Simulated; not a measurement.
## LiTiTe2: parallel and opposed starts

Does LiTiTe2 prefer parallel or opposed moments?

Main program and level: unnamed code; PBEsol with U = 1.8 eV on Ti d; plane-wave spin-polarised DFT, collinear, default PAW files, self-consistent single point.

## Step 1: The starting structure

Symmetry: P-3m1, No. 164, trigonal system. Conventional cell: a = 4.002 Å, b = 4.002 Å, c = 6.879 Å, α = 90.00°, β = 90.00°, γ = 120.00°. Li has 6 Te at 2.93 Å nearest. Nearest to Ti lie 6 Te at 2.83 Å. Nearest to Te lie 3 Ti at 2.83 Å and 3 Li at 2.93 Å. Farther neighbours and most contacts between anions are not listed.

## Step 2: Start 1: ferro +

The first start has every moment pointing the same way.

Contents of input.yaml:

```yaml
crystal:
  lattice:
    - [4.0021455302, 0.0, 0.0]
    - [-2.0010727651, 3.4659596988, 0.0]
    - [0.0, 0.0, 6.87854798]
  atoms:
    - { symbol: Li, position: [0.0, 0.0, 0.5] }
    - { symbol: Ti, position: [0.0, 0.0, 0.0], spin: 1.0 }
    - { symbol: Te, position: [0.33333333, 0.66666667, 0.23863635] }
    - { symbol: Te, position: [0.66666667, 0.33333333, 0.76136365] }
magnetization:
  spin_polarized: true
kpoints:
  mp_grid: { grid: [8, 8, 4] }
hamiltonian:
  xc: pbesol
  hubbard: { sites: [{ species: Ti, l: d, u_eff: 1.8 }] }
scf:
  occupations: { method: fermi_dirac, width: 0.05 }
checkpoint:
  write: ground.run
  compress: false
  write_wavefunctions: false
  write_every: 100000
```

Command:

```console
$ dft run input.yaml --threads 2 --pin off --max-ram 5120MiB --backend cpu --events-out ev --progress --plain --runs-dir out
```

Numbers of over 12 decimals in the logs are rounded to 6 here.

The log of the run:

```text
Li: projections on atomic orbitals take those of the free atom 1s2 2s1, of charge +0.00 (hamiltonian.pseudopotentials.projection_atoms); the dataset's partial waves leave at most 8.9e-11 of an orbital's norm unspanned inside its sphere
Ti: projections on atomic orbitals take those of the free atom [Ne] 3s2 3p6 3d2 4s2, of charge +0.00 (hamiltonian.pseudopotentials.projection_atoms); the dataset's partial waves leave at most 4.1e-7 of an orbital's norm unspanned inside its sphere
Te: projections on atomic orbitals take those of the free atom [Kr] 4d10 5s2 5p4, of charge +0.00 (hamiltonian.pseudopotentials.projection_atoms); the dataset's partial waves leave at most 7.8e-6 of an orbital's norm unspanned inside its sphere
Engine: dft, aarch64-unknown-linux-gnu
Pseudopotentials: kind: paw
Pseudopotential: Li, paw, valence charge 3, recommended cutoff 420 eV (normal), Li.paw
Pseudopotential: Ti, paw, valence charge 12, recommended cutoff 420 eV (normal), Ti.paw
Pseudopotential: Te, paw, valence charge 16, recommended cutoff 420 eV (normal), Te.paw
Functional definition: PBEsol
  exchange = pbesol_x
  correlation = pbesol_c
Crystal: 4 atoms, lattice volume = 95.414 Å³
Basis set: ecut = 420 eV, 1883 PW (Γ)
Bands: 29, of which v1, the nominal top of the filled ones, is band 24 counted from 1 (23 counted from 0)
Symmetry: 12 space group operations
Space group: P-3m1 (ITA 164), of the structure as read, at distance tolerance 4.6e-5 Å
Magnetic group: BNS 164.85 (UNI 1315), of the structure as read, at distance tolerance 4.6e-5 Å
k-points: 35 of 256
Non-local potential: Li, projectors of the file, l = 0: 3, l = 1: 2, l = 2: 1
Non-local potential: Ti, projectors of the file, l = 0: 3, l = 1: 2, l = 2: 3, l = 3: 1
Non-local potential: Te, projectors of the file, l = 0: 2, l = 1: 2, l = 2: 2, l = 3: 2
PAW form: soft (Blöchl's): semilocal exchange-correlation on the pseudo side does not see the compensation charge
PAW frozen core: Ti, regenerated for the run's functional, and the local potential with it (the file was generated under x = pbe(κ = 0.804, μ = 0.219515), c = pbe(β = 0.066725))
PAW frozen core: Te, regenerated for the run's functional, and the local potential with it (the file was generated under x = pbe(κ = 0.804, μ = 0.219515), c = pbe(β = 0.066725))
PAW one-centre angular grid: Li, 110 points (default); XC on 64 Gauss nodes
PAW one-centre angular grid: Ti, 590 points (default); XC on 64 Gauss nodes
PAW one-centre angular grid: Te, 590 points (default); XC on 64 Gauss nodes
Initial density: superposition of atomic densities (chi_scale 0.1, normalization cell, long waves kept (reshape's long-wave potential 0.01 eV rms))
Starting moments: Σ|m| = 1 μB on 1 of 4 sites
Initial wavefunctions: pseudopotential atomic-orbital guess
Functional: x = pbesol(κ = 0.804, μ = 0.123457), c = pbesol(β = 0.046)
SCF iter   1: F=—  HF=-16481.630629 eV  |F-HF|=—  |Δ(HF+E_count)|=         —  Δρ=1.84e-2 (↑1.84e-2 ↓1.61e-2)  dr2=1.81e0  dr2_m=4.22e-2  M=1.032 μB ∫|m|=1.410 μB  β_m=1.00  ethr=3.10e-3  ⟨swp⟩=6.3  Hψ=8949  notcnv=0
preconditioner: auto → Kerker (q_TF=auto, 2.425 Å⁻¹)  [metal: Δε(μ)=0.023 eV  Ē_g=6.327 eV  σ=0.050 eV  W_gap=0.11  n_scr=22 (ndim 8)  ℏωp=15.7 eV  f_vac=0.000  D(μ)=1.17/eV (n_scr^D=2)]
spin=Collinear: Kerker preconditioning applied to the charge; magnetization (m = ρ↑ − ρ↓) channel mixes plain (no charge-response kernel on spin).
SCF iter   2: F=—  HF=-16481.604917 eV  |F-HF|=—  |Δ(HF+E_count)|=   2.57e-2  Δρ=9.12e-3 (↑9.12e-3 ↓8.01e-3)  dr2=3.35e-1  dr2_m=4.61e-3  M=1.002 μB ∫|m|=1.449 μB  β_m=0.30  ethr=3.10e-3  ⟨swp⟩=2.4  Hψ=3010  notcnv=0
SCF iter   3: F=—  HF=-16481.603091 eV  |F-HF|=—  |Δ(HF+E_count)|=   1.83e-3  Δρ=6.74e-3 (↑6.74e-3 ↓5.24e-3)  dr2=1.44e-1  dr2_m=4.40e-3  M=1.000 μB ∫|m|=1.432 μB  β_m=0.30  ethr=7.12e-4  ⟨swp⟩=2.0  Hψ=2350  notcnv=0
SCF iter   4: F=—  HF=-16481.593139 eV  |F-HF|=—  |Δ(HF+E_count)|=   9.95e-3  Δρ=3.14e-3 (↑3.14e-3 ↓2.44e-3)  dr2=2.22e-2  dr2_m=2.68e-3  M=1.000 μB ∫|m|=1.411 μB  β_m=0.30  ethr=3.06e-4  ⟨swp⟩=2.8  Hψ=3138  notcnv=0
SCF iter   5: F=—  HF=-16481.598181 eV  |F-HF|=—  |Δ(HF+E_count)|=   5.04e-3  Δρ=1.91e-3 (↑1.45e-3 ↓1.91e-3)  dr2=8.51e-3  dr2_m=1.41e-3  M=1.001 μB ∫|m|=1.435 μB  β_m=1.00  ethr=4.73e-5  ⟨swp⟩=2.4  Hψ=2664  notcnv=0
SCF iter   6: F=—  HF=-16481.605198 eV  |F-HF|=—  |Δ(HF+E_count)|=   7.02e-3  Δρ=1.36e-3 (↑1.36e-3 ↓7.19e-4)  dr2=2.21e-3  dr2_m=3.70e-4  M=1.001 μB ∫|m|=1.448 μB  β_m=1.00  ethr=1.81e-5  ⟨swp⟩=2.2  Hψ=3307  notcnv=0
SCF iter   7: F=—  HF=-16481.610984 eV  |F-HF|=—  |Δ(HF+E_count)|=   5.79e-3  Δρ=1.54e-3 (↑1.54e-3 ↓4.14e-4)  dr2=2.09e-3  dr2_m=3.60e-4  M=1.002 μB ∫|m|=1.451 μB  β_m=1.00  ethr=4.71e-6  ⟨swp⟩=2.0  Hψ=3105  notcnv=0
SCF iter   8: F=—  HF=-16481.614947 eV  |F-HF|=—  |Δ(HF+E_count)|=   3.96e-3  Δρ=7.47e-4 (↑7.47e-4 ↓2.48e-4)  dr2=1.63e-4  dr2_m=1.64e-4  M=1.002 μB ∫|m|=1.444 μB  β_m=0.30  ethr=4.46e-6  ⟨swp⟩=2.0  Hψ=3821  notcnv=0
SCF iter   9: F=—  HF=-16481.619212 eV  |F-HF|=—  |Δ(HF+E_count)|=   4.26e-3  Δρ=1.30e-3 (↑1.30e-3 ↓3.41e-4)  dr2=4.45e-4  dr2_m=5.21e-4  M=1.002 μB ∫|m|=1.442 μB  β_m=0.30  ethr=3.47e-7  ⟨swp⟩=2.0  Hψ=3165  notcnv=0
SCF iter  10: F=—  HF=-16481.623349 eV  |F-HF|=—  |Δ(HF+E_count)|=   4.14e-3  Δρ=1.24e-3 (↑1.24e-3 ↓7.08e-4)  dr2=2.08e-4  dr2_m=7.76e-4  M=1.002 μB ∫|m|=1.436 μB  β_m=0.30  ethr=3.47e-7  ⟨swp⟩=2.0  Hψ=3701  notcnv=0
[...]
spin-set hold released at iteration 16 (site moments' squared step at or under half its running peak, from the soft ceiling on): the magnetisation degrees of freedom join the quasi-Newton model from the next iteration; the mixer history was flushed
[...]
SCF iter  20: F=—  HF=-16481.686212 eV  |F-HF|=—  |Δ(HF+E_count)|=   5.72e-6  Δρ=1.27e-4 (↑1.27e-4 ↓1.27e-4)  dr2=4.97e-5  dr2_m=4.41e-6  M=1.000 μB ∫|m|=1.278 μB  β_m=0.72  ethr=3.47e-7  ⟨swp⟩=2.0  Hψ=3771  notcnv=0
SCF iter  21: F=—  HF=-16481.686217 eV  |F-HF|=—  |Δ(HF+E_count)|=   5.31e-6  Δρ=7.57e-5 (↑7.57e-5 ↓3.94e-5)  dr2=1.76e-5  dr2_m=2.03e-6  M=1.000 μB ∫|m|=1.275 μB  β_m=0.85  ethr=1.06e-7  ⟨swp⟩=2.0  Hψ=2919  notcnv=0
SCF iter  22: F=—  HF=-16481.686221 eV  |F-HF|=—  |Δ(HF+E_count)|=   4.03e-6  Δρ=3.11e-5 (↑3.11e-5 ↓1.49e-5)  dr2=4.64e-6  dr2_m=2.75e-7  M=1.000 μB ∫|m|=1.272 μB  β_m=0.91  ethr=3.75e-8  ⟨swp⟩=1.8  Hψ=2280  notcnv=0
SCF iter  23: F=—  HF=-16481.686222 eV  |F-HF|=—  |Δ(HF+E_count)|=   7.70e-8  Δρ=8.57e-6 (↑8.57e-6 ↓3.62e-6)  dr2=4.32e-7  dr2_m=1.40e-8  M=1.000 μB ∫|m|=1.272 μB  β_m=0.92  ethr=9.88e-9  ⟨swp⟩=2.0  Hψ=2417  notcnv=0
SCF iter  24: F=-16481.686221 eV  HF=-16481.686221 eV  |F-HF|=9.78e-9  |Δ(HF+E_count)|=   2.97e-8  Δρ=1.82e-6 (↑1.82e-6 ↓1.15e-6)  dr2=1.61e-8  dr2_m=4.21e-10  M=1.000 μB ∫|m|=1.271 μB  ethr=2.13e-10  ⟨swp⟩=1.5  Hψ=4778  notcnv=0
SCF 1 converged in 24 iterations: F = -16481.686221 eV  dr2 = 1.61e-8
  greatest PAW one-centre occupation: 0.999 electrons in one spin orbital (limit 2), on the Li atom at site 0 (counted from 0), in its partial waves of l = 0
Symmetry: 4 space group operations
k-points: 78 of 256
Initial density: read from a saved state, or passed on in memory by an earlier SCF of this step, an earlier step, the calling program or the single point that the run made first
Starting moments: Σ|m| = 1 μB on 1 of 4 sites; this step starts from the density that it was given
Initial wavefunctions: those read from a saved state, or passed on in memory by an earlier step or the calling program
iter 1 solved again at ethr=3.44e-11 eV; its pass at ethr=2.13e-6 eV (dr2=1.62e-8 eV) is discarded
SCF iter   1: F=—  HF=-16481.686221 eV  |F-HF|=—  |Δ(HF+E_count)|=         —  Δρ=1.82e-6 (↑1.82e-6 ↓1.14e-6)  dr2=1.62e-8  dr2_m=4.19e-10  M=1.000 μB ∫|m|=1.271 μB  ethr=3.44e-11  ⟨swp⟩=1.0  Hψ=22937  notcnv=0
preconditioner: auto → Resta (q_TF=auto, 2.425 Å⁻¹)  ε∞=6.4  [insulator: Δε(μ)=0.383 eV  Ē_g=6.740 eV  σ=0.050 eV  W_gap=0.96  n_scr=22 (ndim 8)  ℏωp=15.7 eV  f_vac=0.000  D(μ)=0.03/eV (n_scr^D=0)  ε∞_Penn≈6.4]
spin=Collinear: Resta preconditioning applied to the charge; magnetization (m = ρ↑ − ρ↓) channel mixes plain (no charge-response kernel on spin).
SCF iter   2: F=—  HF=-16481.681141 eV  |F-HF|=—  |Δ(HF+E_count)|=   5.08e-3  Δρ=1.91e-3 (↑1.91e-3 ↓1.12e-3)  dr2=7.35e-3  dr2_m=1.76e-4  M=1.000 μB ∫|m|=1.258 μB  ethr=2.13e-6  ⟨swp⟩=1.6  Hψ=22795  notcnv=0
SCF iter   3: F=—  HF=-16481.686154 eV  |F-HF|=—  |Δ(HF+E_count)|=   5.01e-3  Δρ=8.47e-5 (↑8.47e-5 ↓4.45e-5)  dr2=4.22e-6  dr2_m=2.35e-6  M=1.000 μB ∫|m|=1.272 μB  ethr=2.13e-6  ⟨swp⟩=1.0  Hψ=10430  notcnv=0
SCF iter   4: F=-16481.686221 eV  HF=-16481.686221 eV  |F-HF|=1.20e-9  |Δ(HF+E_count)|=   6.75e-5  Δρ=5.32e-7 (↑5.32e-7 ↓4.29e-7)  dr2=1.45e-9  dr2_m=4.52e-11  M=1.000 μB ∫|m|=1.271 μB  ethr=2.13e-10  ⟨swp⟩=1.2  Hψ=9846  notcnv=0
SCF 2 converged in 4 iterations: F = -16481.686221 eV  dr2 = 1.45e-9
an SCF along what the orbitals of the run's state read of its open shells (or to have them read: on a GPU, or by another smearing), with 8 of the crystal's symmetry operations given up (78 k-points in place of 35), reached no lower state that the run goes on to. This is no proof of a minimum
SCF converged after 24 iterations
Magnetization: 1.0004 μB (24.0002 up, 22.9998 down)
Absolute magnetization: 1.2747 μB (∫|ρ↑−ρ↓|, with the PAW one-centre terms)
Spin contamination: 0.0259 ħ² per cell (⟨S²⟩ above its minimum at these occupations)
Per-site moments (μB) at R_I (Å): [(-0.0059605, 1.207657), (0.924335, 1.169165), (-0.041854, 1.169165), (-0.041854, 1.169165)]
Free energy (F): -16481.686221 eV
Harris-Foulkes:  -16481.686221 eV  (|F-HF|=9.78e-9)
Internal energy: -16481.685734 eV  (E = F + TS)
E sigma→0 (E₀):  -16481.685978 eV
Entropy (-TS):   -0.000487 eV (-0.122 meV/atom)
Fermi energy:    9.276576 eV
--- Per-component energies (eV) ---
  E_band       = -788.068644
  E_kinetic    = 655.603002
  E_local      = -3856.878620  (includes V_loc(G=0)·N_el)
  E_nonlocal   = -637.281548
  E_hartree    = 2169.938239
  E_xc         = -354.760089
  E_vxc        = -344.617906  (∫ρ·V_xc dr)
  E_hubbard    = 1.301627  (on-site DFT+U / exact-exchange correction)
  E_vhub       = 0.138718  (the Hubbard potential's part of the band-sum identity)
  E_paw        = -10213.033244  (= ΣΔE_a)
  E_vpaw       = -944.914093  (= ΣTr[D̂ρ^β])
  E_aug_tail   = -0.000174  (compensation charges beyond the density's cutoff)
  E_ewald      = -4247.463942
  E_core_change = 0.889015  (= ΣΔE_core)
  E_smearing   = -0.000487  (= −TS)
  E_closure    = 0.000000  (closes the sum)
  Σ components = -16481.686221   (vs F -16481.686221, Δ=0.00e0)
Occupation matrices written to <dir>
```

Wall time 49 s (2 threads of Arm Neoverse V2, shared host); peak memory 1.3 GiB; 95 s of CPU time.

The column dr2 measures how far the density is from self-consistency, as an energy; F and HF (Harris–Foulkes) agree once it is small.

Site moment by atom:

```csv
atom,site moment (μB)
Li1,-0.006
Ti2,0.924
Te3,-0.042
Te4,-0.042
```

The run ends ferromagnetic, with moments up to 0.924 μB.

## Step 3: Start 2: antiferro q=(0,1/2,0) +−

Wavevectors q are in fractions of the reciprocal vectors of the first cell as typed.

Now an order with opposed moments, at the same cutoff and smearing.

To compare like with like, the orbital state of the lowest run so far is carried over.

This order needs a doubled cell of 8 atoms.

Contents of input.yaml:

```yaml
crystal:
  lattice:
    - [4.0021455302, 0.0, 0.0]
    - [-4.0021455302, 6.9319193976, 0.0]
    - [0.0, 0.0, 6.87854798]
  atoms:
    - { symbol: Li, position: [0.0, 0.0, 0.5] }
    - { symbol: Li, position: [0.0, 0.5, 0.5] }
    - { symbol: Ti, position: [0.0, 0.0, 0.0], spin: 1.0 }
    - { symbol: Ti, position: [0.0, 0.5, 0.0], spin: -1.0 }
    - { symbol: Te, position: [0.33333333, 0.333333335, 0.23863635] }
    - { symbol: Te, position: [0.33333333, 0.833333335, 0.23863635] }
    - { symbol: Te, position: [0.66666667, 0.166666665, 0.76136365] }
    - { symbol: Te, position: [0.66666667, 0.666666665, 0.76136365] }
magnetization:
  spin_polarized: true
kpoints:
  mp_grid: { grid: [8, 4, 4] }
hamiltonian:
  xc: pbesol
  hubbard:
    occupation_matrices:
      a1_more:
        matrix:
          - [0.9009, 0.0, 0.0, 0.0, 0.0]
          - [0.0, 0.3041, 0.0, 0.0, 0.0829]
          - [0.0, 0.0, 0.3041, 0.0829, 0.0]
          - [0.0, 0.0, 0.0829, 0.2114, 0.0]
          - [0.0, 0.0829, 0.0, 0.0, 0.2114]
      a1_less:
        matrix:
          - [0.0666, 0.0, 0.0, 0.0, 0.0]
          - [0.0, 0.2135, 0.0, 0.0, 0.0924]
          - [0.0, 0.0, 0.2135, 0.0924, 0.0]
          - [0.0, 0.0, 0.0924, 0.1564, 0.0]
          - [0.0, 0.0924, 0.0, 0.0, 0.1564]
    sites:
      - { site: 2, l: d, u_eff: 1.8, starting_ns: [{ spin: up, occupation_matrix: a1_more }, { spin: down, occupation_matrix: a1_less }] }
      - { site: 3, l: d, u_eff: 1.8, starting_ns: [{ spin: up, occupation_matrix: a1_less }, { spin: down, occupation_matrix: a1_more }] }
scf:
  occupations: { method: fermi_dirac, width: 0.05 }
  lower_state_search: "off"
checkpoint:
  write: ground.run
  compress: false
  write_wavefunctions: false
  write_every: 100000
```

The log of the run:

```text
[...]
Crystal: 8 atoms, lattice volume = 190.828 Å³
Basis set: ecut = 420 eV, 3765 PW (Γ)
Bands: 58, of which v1, the nominal top of the filled ones, is band 47 counted from 1 (46 counted from 0)
Symmetry: 4 space group operations
[...]
k-points: 46 of 128
[...]
Starting moments: Σ|m| = 2 μB on 2 of 8 sites
Starting magnetic order: antiferromagnet; a translation exchanges its spin sublattices: spin-degenerate at every k-point
[...]
SCF iter   1: F=—  HF=-32963.736132 eV  |F-HF|=—  |Δ(HF+E_count)|=         —  Δρ=2.43e-2 (↑2.43e-2 ↓2.43e-2)  dr2=5.02e0  dr2_m=2.70e-1  M=0.000 μB ∫|m|=2.451 μB  β_m=1.00  ethr=3.10e-3  ⟨swp⟩=7.7  Hψ=10739  notcnv=0  defer=1
[...]
SCF iter   9: F=—  HF=-32963.335131 eV  |F-HF|=—  |Δ(HF+E_count)|=   1.68e-3  Δρ=6.88e-4 (↑6.88e-4 ↓6.88e-4)  dr2=1.11e-5  dr2_m=8.22e-4  M=0.000 μB ∫|m|=2.244 μB  β_m=0.30  ethr=4.31e-8  ⟨swp⟩=2.0  Hψ=4790  notcnv=0  defer=85
[...]
spin-set hold released at iteration 9 (site moments contracting): the magnetisation degrees of freedom join the quasi-Newton model from the next iteration; the mixer history was flushed
SCF iter  10: F=—  HF=-32963.336066 eV  |F-HF|=—  |Δ(HF+E_count)|=   9.35e-4  Δρ=5.49e-4 (↑5.49e-4 ↓5.49e-4)  dr2=1.56e-5  dr2_m=5.20e-4  M=0.000 μB ∫|m|=2.239 μB  β_m=0.65  ethr=1.18e-8  ⟨swp⟩=2.0  Hψ=4769  notcnv=0  defer=85
[...]
SCF iter  19: F=-32963.337862 eV  HF=-32963.337862 eV  |F-HF|=2.62e-10  |Δ(HF+E_count)|=   2.24e-8  Δρ=4.85e-7 (↑4.85e-7 ↓4.85e-7)  dr2=6.46e-10  dr2_m=1.60e-10  M=0.000 μB ∫|m|=2.215 μB  ethr=1.33e-11  ⟨swp⟩=1.2  Hψ=7641  notcnv=0
SCF 1 converged in 19 iterations: F = -32963.337862 eV  dr2 = 6.46e-10
[...]
SCF converged after 19 iterations
Magnetization: 0.0000 μB (47.0000 up, 47.0000 down)
Absolute magnetization: 2.2187 μB (∫|ρ↑−ρ↓|, with the PAW one-centre terms)
[...]
Per-site moments (μB) at R_I (Å): [(-0.000274121, 1.207657), (0.000274121, 1.207657), (0.861607, 1.169165), (-0.861607, 1.169165), (0.00841965, 1.169165), (-0.00841965, 1.169165), (-0.00841965, 1.169165), (0.00841965, 1.169165)]
Free energy (F): -32963.337862 eV
[...]
Internal energy: -32963.336187 eV  (E = F + TS)
E sigma→0 (E₀):  -32963.337025 eV
Entropy (-TS):   -0.001675 eV (-0.209 meV/atom)
Fermi energy:    9.210661 eV
[...]
--- Specified on-site occupations, and those of the state reported ---
  electrons in the specified blocks: 5.4766 specified, 5.4609 found
  site 3 (l=d) ↓: largest change of an orbital's occupation 0.0600; electrons 1.9319 specified, 1.8814 found; spectral distance 0.0514
  site 2 (l=d) ↑: largest change of an orbital's occupation 0.0600; electrons 1.9319 specified, 1.8814 found; spectral distance 0.0514
[...]
Occupation matrices written to <dir>
```

Run time: 34 s. Hardware: 2 threads; peak memory 1.1 GiB; 67 s of CPU time.

Site moment by atom:

```csv
atom,site moment (μB)
Li1,0.000
Li2,0.000
Ti3,0.862
Ti4,-0.862
Te5,0.008
Te6,-0.008
Te7,-0.008
Te8,0.008
```

The run ends antiferromagnetic, with moments up to 0.862 μB, 4.32 meV an atom above the first run in free energy.

## Step 4: The states side by side

Lowest of the starts tried; no proof of the ground state. Ranking, by row:

```csv
typed order,final state,order kept,energy over the lowest (meV an atom),energy (meV a magnetic atom),largest moment (μB),net moment (μB a cell),atoms
ferro +,ferromagnetic,yes,0,0,0.924,1,4
"antiferro q=(0,1/2,0) +-",antiferromagnetic,yes,4.323,17.29,0.862,0,8
```

## Step 5: Results

| Item | Value |
| --- | --- |
| lowest state found | ferromagnetic (typed ferro +) |
| largest site moment in that state | 0.924 μB |
| net moment a cell in that state | 1 μB |
| next state | antiferromagnetic, 17.3 meV a magnetic atom higher |

**Reading.** Of the runs that finished, the ferromagnetic state from the start «ferro +» lies lowest, with moments up to 0.924 μB, 17 meV a magnetic atom below the next, an antiferromagnetic state. The moment on Ti2 and its copies runs from 0.86 to 0.924 μB over the orders, a modest change.

To bear in mind: Only 2 distinct end states were reached, which is no proof of the ground state: further patterns and wavevectors are not in the ranking. The cell is a computed entry of a database, at its computed volume; whether it is the phase that this substance takes at low temperature was not checked, so the results belong to this structure alone.

[Logs and program files are shortened in this print: banners, set-up blocks, solver, clock and traceback lines can be left out without a mark of their own.]

[Logs are printed without paths, hosts, clocks, repeated set-up lines and the standing remarks that a program may print on its own settings, such as how far it seeks lower states.]

[Hosts, paths, dates, database ids (printed as entryN), source tags and the programs' standing remarks are cut or masked in the printed files.]

[Where a cell is said to come from a database of computed structures, the database is the Materials Project.]
